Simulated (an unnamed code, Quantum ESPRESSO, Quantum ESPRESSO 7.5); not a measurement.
**Work-function anisotropy of Au**

Which face of Au holds its electrons most tightly, and does packing explain the order?

Program: Quantum ESPRESSO 7.5. Level of theory: plane-wave DFT, PBE, GBRV ultrasoft pseudopotentials (geometry and cross-check by the unnamed code with PAW datasets; geometry under PBE). Results are calculated unless marked as measured.

**Measured values to reproduce.**

“Properties of real metallic surfaces: Effects of density functional semilocality and van der Waals nonlocality” (2017, arxiv:1702.08515) quotes from earlier work for Au (clean single-crystal faces): work function of (111) (clean (111) face, which reconstructs) 5.33 eV; work function of (100) (clean (100) face, which reconstructs) 5.22 eV.

For Au (clean single-crystal faces), “Anisotropic work function of elemental crystals” (2019, arxiv:1902.07811) quotes earlier work: work function of (110) (clean (110) face, which reconstructs) 5.16 eV.

Report form: the programs' logs are mostly left out.

**1. Set-up**

The cell holds 5 atoms: 5 Au. Cell: a = 2.885 Å, b = 2.885 Å, c = 25.422 Å, α = 90.0°, β = 90.0°, γ = 60.0°. It derives from Au. Vacuum lies along c.

**2. Relaxation with the unnamed code of (111)**

The geometry comes first, from a plane-wave PAW code, so that the later runs on this slab share one structure.

input.yaml

```yaml
crystal:
  lattice:
    - [2.8849956672, 0.0, 0.0]
    - [1.4424978336, 2.4984795376, 0.0]
    - [0.0, 0.0, 25.4223563932]
  atoms:
    - { symbol: Au, position: [0.6666666667, 0.6666666667, 0.3146836539] }
    - { symbol: Au, position: [0.0, 0.0, 0.4073418269] }
    - { symbol: Au, position: [0.3333333333, 0.3333333333, 0.5] }
    - { symbol: Au, position: [0.6666666667, 0.6666666667, 0.5926581731] }
    - { symbol: Au, position: [0.0, 0.0, 0.6853163461] }
kpoints:
  mp_grid: { grid: [12, 12, 1] }
hamiltonian:
  xc: pbe
scf:
  occupations: { method: fermi_dirac, width: 0.1 }
  convergence: { dr2_threshold: 1.0e-08 }
efield:
  axis: 3
  dipole_correction: true
  ramp_position: 0.97
  ramp_width: 0.04
relax:
  f_tol: 0.01
  constraints: [{ sites: [2] }]
output:
  write_potential: true
  write_density: true
  volumetric_format: npy
```

Run with:

```console
> dft run input.yaml --threads 4 --pin off --max-ram 8192MiB --backend cpu --events-out ev --progress --plain --runs-dir out
```

It took 9.5 s on 4 threads of Intel Xeon 6975P-C (Granite Rapids), shared host; peak memory 0.67 GiB.

Relaxation path:

| step | energy less that of the first step (eV) | largest force component (eV/Å) |
| --- | --- | --- |
| 1 | 0.0000 | 0.5053 |
| 2 | -0.0948 | 0.1990 |
| 3 | -0.1064 | 0.0262 |
| 4 | -0.1065 | 0.0012 |

Forces are held to the 6 operations that the run works with; a distortion that breaks them can't arise in this run.

The atoms that moved most (Å):

| atom | dx | dy | dz | length |
| --- | --- | --- | --- | --- |
| Au1 | 0.000 | 0.000 | -0.264 | 0.264 |
| Au5 | 0.000 | 0.000 | 0.264 | 0.264 |
| Au4 | 0.000 | 0.000 | 0.104 | 0.104 |
| Au2 | 0.000 | 0.000 | -0.104 | 0.104 |

Final coordinates:

```xyz
5
Lattice="2.8850 0.0000 0.0000 1.4425 2.4985 0.0000 0.0000 0.0000 25.4224" Properties=species:S:1:pos:R:3
Au    2.8850    1.6657    7.7360
Au    0.0000    0.0000   10.2517
Au    1.4425    0.8328   12.7112
Au    2.8850    1.6657   15.1707
Au    0.0000    0.0000   17.6864
```

The relaxation lowers the energy by 21 meV an atom. Held were the atoms numbered 3; the forces quoted are those on the free ones.

Numbers from this step:

| Item | Value |
| --- | --- |
| free energy | -65746.0589 eV |
| energy at zero smearing | -65746.0311 eV |
| smearing term TS | 0.05557 eV |
| Fermi energy | 6.680 eV |
| symmetry operations | 6 |
| work function of the upper face | 5.305 eV |
| work function of the lower face | 5.305 eV |
| dipole along the normal | 4.21e-6 e·Å |

**3. SCF with pw.x of (111), PBE**

Both faces of the slab are alike, so a plain periodic cell serves and symmetry is kept.

Level of this step: plane-wave DFT, PBE, GBRV ultrasoft pseudopotentials (Quantum ESPRESSO 7.5).

111.pbe.in

```
&control
  prefix = '111.pbe'
  outdir = './out'
  pseudo_dir = './pseudo'
  calculation = 'scf'
  tprnfor = .true.
/
&system
  ibrav = 0
  nat = 5
  ntyp = 1
  ecutwfc = 40
  ecutrho = 200
  occupations = 'smearing'
  smearing = 'mv'
  degauss = 0.02
/
&electrons
  conv_thr = 1e-07
  mixing_beta = 0.4
  electron_maxstep = 120
  mixing_mode = 'local-TF'
/
ATOMIC_SPECIES
  Au  196.9666  au_pbe_v1.uspp.F.UPF
CELL_PARAMETERS angstrom
  2.88499566719813 0.00000000000000 0.00000000000000
  1.44249783359907 2.49847953760162 0.00000000000000
  0.00000000000000 0.00000000000000 25.42235639320000
ATOMIC_POSITIONS crystal
  Au  0.666666666667 0.666666666667 0.304297656428
  Au  0.000000000000 -0.000000000000 0.403254602528
  Au  0.333333333333 0.333333333333 0.500000000000
  Au  0.666666666667 0.666666666667 0.596745402956
  Au  -0.000000000000 0.000000000000 0.695702292351
K_POINTS automatic
  12 12 1 0 0 0
```

Run with:

```console
> OMP_NUM_THREADS=1 mpirun -n 4 pw.x -nk 4 -in 111.pbe.in > 111.pbe.out
```

Read from the output:

* free energy: -7821.8586 eV
* Fermi energy: 4.327 eV

**4. Electrostatic potential of (111)**

The vacuum level is read from the electrostatic potential (plot_num = 11), averaged over planes.

111.pbe.pot.in

```
&inputpp
  prefix = '111.pbe'
  outdir = './out'
  filplot = '111.pbe.pot.dat'
  plot_num = 11
/
```

Run with:

```console
> OMP_NUM_THREADS=1 mpirun -n 4 pp.x -in 111.pbe.pot.in > 111.pbe.pot.out
```

Hardware: 4 MPI ranks.

Read from the output:

| Item | Value |
| --- | --- |
| work function of the upper face | 5.332 eV |
| slope of the potential above | 2.23e-4 eV/Å |
| upper vacuum line continued to the top atoms, over the Fermi level | 5.330 eV |
| work function of the lower face | 5.332 eV |
| slope of the potential below | -1.17e-4 eV/Å |
| lower vacuum line continued to the bottom atoms, over the Fermi level | 5.331 eV |

The potential energy, planar mean oscillates, so the rows of the table below give means over windows of 1.24 Å about each position, cut where the curve ends. Its maxima inside the range that stand out by 2 % of the span (Å: eV): 7.7: -1.68, 8.9: 1.52, 10.3: -2.11, 11.5: 1.06, 12.7: -2.10, 13.9: 1.06, 15.1: -2.11, 16.5: 1.52, 17.7: -1.68. Its minima: 7.3: -2.33, 8.1: -2.44, 9.8: -2.88, 10.6: -2.83, 12.3: -2.86, 13.1: -2.86, 14.8: -2.83, 15.6: -2.88, 17.3: -2.44, 18.1: -2.33.

Electrostatic potential energy of an electron; zero at the Fermi level. Table of potential energy, planar mean by z; means over each step:

z (Å), potential energy, planar mean (eV) and a bar from the least value:
```
     0.62       5.33 ##############################
     1.86       5.33 ##############################
     3.10       5.33 ##############################
     4.34       5.32 ##############################
     5.58       5.09 #############################
     6.82       0.75 ############
     8.06      -1.75 ##
     9.30      -0.47 #######
    10.54      -2.25 
    11.78      -0.78 ######
    13.02      -2.21 
    14.26      -0.81 ######
    15.50      -2.15 
    16.74      -0.29 ########
    17.98      -1.68 ##
    19.22       3.91 ########################
    20.46       5.29 ##############################
    21.70       5.33 ##############################
    22.94       5.33 ##############################
    24.18       5.33 ##############################
```

**5. Self-consistent run of (111), LDA**

The same atoms under a second functional.

Level of this step: plane-wave DFT, LDA, GBRV ultrasoft pseudopotentials (Quantum ESPRESSO 7.5).

111.lda.in is the input of step 3 with these lines changed:

```diff
@@ -1,3 +1,3 @@
 &control
-  prefix = '111.pbe'
+  prefix = '111.lda'
   outdir = './out'
@@ -24,3 +24,3 @@
 ATOMIC_SPECIES
-  Au  196.9666  au_pbe_v1.uspp.F.UPF
+  Au  196.9666  au_lda_v1.uspp.F.UPF
 CELL_PARAMETERS angstrom
```

Run with:

```console
> OMP_NUM_THREADS=1 mpirun -n 4 pw.x -nk 4 -in 111.lda.in > 111.lda.out
```

This step gave:

* free energy: -7816.3223 eV
* Fermi energy: 3.914 eV

**6. Electrostatic potential of (111)**

111.lda.pot.in

```
&inputpp
  prefix = '111.lda'
  outdir = './out'
  filplot = '111.lda.pot.dat'
  plot_num = 11
/
```

Run with:

```console
> OMP_NUM_THREADS=1 mpirun -n 4 pp.x -in 111.lda.pot.in > 111.lda.pot.out
```

Numbers from this step:

```
work function of the upper face                                       : 5.747 eV
slope of the potential above                                          : 1.55e-4 eV/Å
upper vacuum line continued to the top atoms, over the Fermi level    : 5.746 eV
work function of the lower face                                       : 5.747 eV
slope of the potential below                                          : -6.78e-5 eV/Å
lower vacuum line continued to the bottom atoms, over the Fermi level : 5.747 eV
```

On (111) the work function under LDA lies +0.42 eV from PBE's.

**7. Relaxation with the unnamed code of (100)**

Level of this step: plane-wave DFT, PBE, unnamed-code PAW (unnamed code).

input.yaml, the sections that differ from step 2:

```yaml
crystal:
  lattice:
    - [2.8849956672, 0.0, 0.0]
    - [0.0, 2.8849956672, 0.0]
    - [0.0, 0.0, 24.16]
  atoms:
    - { symbol: Au, position: [0.0, 0.0, 0.3311258278] }
    - { symbol: Au, position: [0.5, 0.5, 0.4155629139] }
    - { symbol: Au, position: [0.0, 0.0, 0.5] }
    - { symbol: Au, position: [0.5, 0.5, 0.5844370861] }
    - { symbol: Au, position: [0.0, 0.0, 0.6688741722] }
kpoints:
  mp_grid: { grid: [10, 10, 1] }
# hamiltonian, scf, efield, relax, output: as in step 2
```

Run with:

```console
> dft run input.yaml --threads 4 --pin off --max-ram 8192MiB --backend cpu --events-out ev --progress --plain --runs-dir out
```

Elapsed: 9.8 s, on 4 threads; peak memory 0.68 GiB.

Relaxation path:

| step | energy less that of the first step (eV) | largest force component (eV/Å) |
| --- | --- | --- |
| 1 | 0.0000 | 0.3183 |
| 2 | -0.0681 | 0.0402 |
| 3 | -0.0685 | 0.0055 |

The atoms that moved most (Å):

| atom | dx | dy | dz | length |
| --- | --- | --- | --- | --- |
| Au5 | 0.000 | 0.000 | 0.182 | 0.182 |
| Au1 | 0.000 | 0.000 | -0.182 | 0.182 |
| Au4 | 0.000 | 0.000 | 0.105 | 0.105 |
| Au2 | 0.000 | 0.000 | -0.105 | 0.105 |

The relaxed structure:

```xyz
5
Lattice="2.8850 0.0000 0.0000 0.0000 2.8850 0.0000 0.0000 0.0000 24.1600" Properties=species:S:1:pos:R:3
Au    0.0000    0.0000    7.8177
Au    1.4425    1.4425    9.9347
Au    0.0000    0.0000   12.0800
Au    1.4425    1.4425   14.2253
Au    0.0000    0.0000   16.3423
```

The relaxation lowers the energy by 14 meV an atom. Held were the atoms numbered 3; the forces quoted are those on the free ones.

Read from the output:

| Property | Result |
| --- | --- |
| free energy | -65745.7622 eV |
| energy at zero smearing | -65745.7308 eV |
| smearing term TS | 0.06285 eV |
| Fermi energy | 5.774 eV |
| symmetry operations | 8 |
| work function of the upper face | 5.064 eV |
| work function of the lower face | 5.064 eV |
| dipole along the normal | -1.79e-5 e·Å |

**8. SCF with pw.x of (100), PBE**

Level of this step: plane-wave DFT, PBE, GBRV ultrasoft pseudopotentials (Quantum ESPRESSO 7.5).

100.pbe.in

```
&control
  prefix = '100.pbe'
  outdir = './out'
  pseudo_dir = './pseudo'
  calculation = 'scf'
  tprnfor = .true.
/
&system
  ibrav = 0
  nat = 5
  ntyp = 1
  ecutwfc = 40
  ecutrho = 200
  occupations = 'smearing'
  smearing = 'mv'
  degauss = 0.02
/
&electrons
  conv_thr = 1e-07
  mixing_beta = 0.4
  electron_maxstep = 120
  mixing_mode = 'local-TF'
/
ATOMIC_SPECIES
  Au  196.9666  au_pbe_v1.uspp.F.UPF
CELL_PARAMETERS angstrom
  2.88499566720000 0.00000000000000 0.00000000000000
  0.00000000000000 2.88499566720000 0.00000000000000
  0.00000000000000 0.00000000000000 24.16000000000000
ATOMIC_POSITIONS crystal
  Au  0.000000000000 0.000000000000 0.323579446951
  Au  0.500000000000 0.500000000000 0.411206501750
  Au  0.000000000000 0.000000000000 0.500000000000
  Au  0.500000000000 0.500000000000 0.588793504143
  Au  -0.000000000000 0.000000000000 0.676420559518
K_POINTS automatic
  10 10 1 0 0 0
```

Run with:

```console
> OMP_NUM_THREADS=1 mpirun -n 4 pw.x -nk 4 -in 100.pbe.in > 100.pbe.out
```

Read from the output:

| Property | Result |
| --- | --- |
| free energy | -7821.5651 eV |
| Fermi energy | 3.665 eV |

**9. Electrostatic potential of (100)**

100.pbe.pot.in

```
&inputpp
  prefix = '100.pbe'
  outdir = './out'
  filplot = '100.pbe.pot.dat'
  plot_num = 11
/
```

Run with:

```console
> OMP_NUM_THREADS=1 mpirun -n 4 pp.x -in 100.pbe.pot.in > 100.pbe.pot.out
```

This step gave:

| Item | Value |
| --- | --- |
| work function of the upper face | 5.048 eV |
| slope of the potential above | 1.69e-4 eV/Å |
| upper vacuum line continued to the top atoms, over the Fermi level | 5.047 eV |
| work function of the lower face | 5.048 eV |
| slope of the potential below | -1.15e-4 eV/Å |
| lower vacuum line continued to the bottom atoms, over the Fermi level | 5.047 eV |

The potential energy, planar mean oscillates, so the rows of the table below give means over windows of 1.06 Å about each position, cut where the curve ends. Its maxima inside the range that stand out by 2 % of the span (Å: eV): 7.8: -0.880, 8.8: -0.624, 10.0: -1.29, 11.0: -0.581, 12.1: -1.26, 13.2: -0.581, 14.2: -1.29, 15.3: -0.624, 16.3: -0.880. Its minima: 7.4: -1.52, 8.3: -1.81, 9.5: -2.15, 10.4: -2.13, 11.6: -2.13, 12.5: -2.13, 13.8: -2.13, 14.7: -2.15, 15.9: -1.81, 16.8: -1.52.

Electrostatic potential energy of an electron; zero at the Fermi level. Potential energy, planar mean against z; means over each step:

| z (Å) | potential energy, planar mean (eV) |
| --- | --- |
| 0.53 | 5.05 |
| 1.59 | 5.05 |
| 2.65 | 5.05 |
| 3.71 | 5.05 |
| 4.77 | 5.03 |
| 5.83 | 4.74 |
| 6.89 | 1.11 |
| 7.95 | -1.34 |
| 9.01 | -1.30 |
| 10.07 | -1.74 |
| 11.13 | -1.27 |
| 12.19 | -1.72 |
| 13.25 | -1.27 |
| 14.31 | -1.76 |
| 15.37 | -1.22 |
| 16.43 | -1.26 |
| 17.49 | 2.29 |
| 18.55 | 4.88 |
| 19.61 | 5.04 |
| 20.67 | 5.05 |
| 21.73 | 5.05 |
| 22.79 | 5.05 |
| 23.85 | 5.05 |

**10. Self-consistent run of (100), LDA**

Level of this step: plane-wave DFT, LDA, GBRV ultrasoft pseudopotentials (Quantum ESPRESSO 7.5).

100.lda.in is the input of step 8 with these lines changed:

```diff
@@ -1,3 +1,3 @@
 &control
-  prefix = '100.pbe'
+  prefix = '100.lda'
   outdir = './out'
@@ -24,3 +24,3 @@
 ATOMIC_SPECIES
-  Au  196.9666  au_pbe_v1.uspp.F.UPF
+  Au  196.9666  au_lda_v1.uspp.F.UPF
 CELL_PARAMETERS angstrom
```

Run with:

```console
> OMP_NUM_THREADS=1 mpirun -n 4 pw.x -nk 4 -in 100.lda.in > 100.lda.out
```

Numbers from this step:

| Property | Result |
| --- | --- |
| free energy | -7815.9323 eV |
| Fermi energy | 3.244 eV |

**11. Electrostatic potential of (100)**

100.lda.pot.in

```
&inputpp
  prefix = '100.lda'
  outdir = './out'
  filplot = '100.lda.pot.dat'
  plot_num = 11
/
```

Run with:

```console
> OMP_NUM_THREADS=1 mpirun -n 4 pp.x -in 100.lda.pot.in > 100.lda.pot.out
```

Read from the output:

* work function of the upper face: 5.472 eV
* slope of the potential above: 1.02e-4 eV/Å
* upper vacuum line continued to the top atoms, over the Fermi level: 5.471 eV
* work function of the lower face: 5.472 eV
* slope of the potential below: -7.18e-5 eV/Å
* lower vacuum line continued to the bottom atoms, over the Fermi level: 5.471 eV

On (100) the work function under LDA lies +0.42 eV from PBE's.

**12. Geometry from the unnamed code of (110)**

Level of this step: plane-wave DFT, PBE, unnamed-code PAW (unnamed code).

System of this step: Au(110), 7 layers. The cell holds 7 atoms: 7 Au. Its edges and angles: a = 4.080 Å, b = 2.885 Å, c = 24.655 Å, α = 90.0°, β = 90.0°, γ = 90.0°. It derives from Au. Vacuum lies along c.

input.yaml, the sections that differ from step 7:

```yaml
crystal:
  lattice:
    - [4.08, 0.0, 0.0]
    - [0.0, 2.8849956672, 0.0]
    - [0.0, 0.0, 24.6549870017]
  atoms:
    - { symbol: Au, position: [0.0, 0.0, 0.3244779646] }
    - { symbol: Au, position: [0.5, 0.5, 0.3829853097] }
    - { symbol: Au, position: [0.0, 0.0, 0.4414926549] }
    - { symbol: Au, position: [0.5, 0.5, 0.5] }
    - { symbol: Au, position: [0.0, 0.0, 0.5585073451] }
    - { symbol: Au, position: [0.5, 0.5, 0.6170146903] }
    - { symbol: Au, position: [0.0, 0.0, 0.6755220354] }
kpoints:
  mp_grid: { grid: [8, 10, 1] }
relax:
  f_tol: 0.01
  constraints: [{ sites: [2, 3, 4] }]
# hamiltonian, scf, efield, output: as in step 7
```

Run with:

```console
> dft run input.yaml --threads 4 --pin off --max-ram 8192MiB --backend cpu --events-out ev --progress --plain --runs-dir out
```

Elapsed: 28 s, on 4 threads; peak memory 1.1 GiB.

Relaxation path:

| step | energy less that of the first step (eV) | largest force component (eV/Å) |
| --- | --- | --- |
| 1 | 0.0000 | 0.6532 |
| 2 | -0.1025 | 0.0698 |
| 3 | -0.1044 | 0.0024 |

The atoms that moved most (Å):

| atom | dx | dy | dz | length |
| --- | --- | --- | --- | --- |
| Au2 | 0.000 | 0.000 | -0.169 | 0.169 |
| Au6 | 0.000 | 0.000 | 0.169 | 0.169 |
| Au1 | 0.000 | 0.000 | -0.080 | 0.080 |
| Au7 | 0.000 | 0.000 | 0.080 | 0.080 |

The relaxation lowers the energy by 15 meV an atom. Held were the atoms numbered 3, 4 and 5; the forces quoted are those on the free ones.

This step gave:

- free energy: -92043.9570 eV
- energy at zero smearing: -92043.9160 eV
- smearing term TS: 0.08212 eV
- Fermi energy: 5.502 eV
- symmetry operations: 4
- work function of the upper face: 4.962 eV
- work function of the lower face: 4.962 eV
- dipole along the normal: -2.87e-6 e·Å

(Continued in part 2 of 2.)

[Logs are printed without paths, hosts, clocks, repeated set-up lines and the standing remarks that a program may print on its own settings, such as how far it seeks lower states.]

[Hosts, paths, dates, database ids (printed as entryN), source tags and the programs' standing remarks are cut or masked in the printed files.]

[Maps of the electrostatic potential energy from the unnamed code leave out the sawtooth potential of an applied field or a dipole correction, so their vacuum need not be flat; planar profiles and work functions include it.]
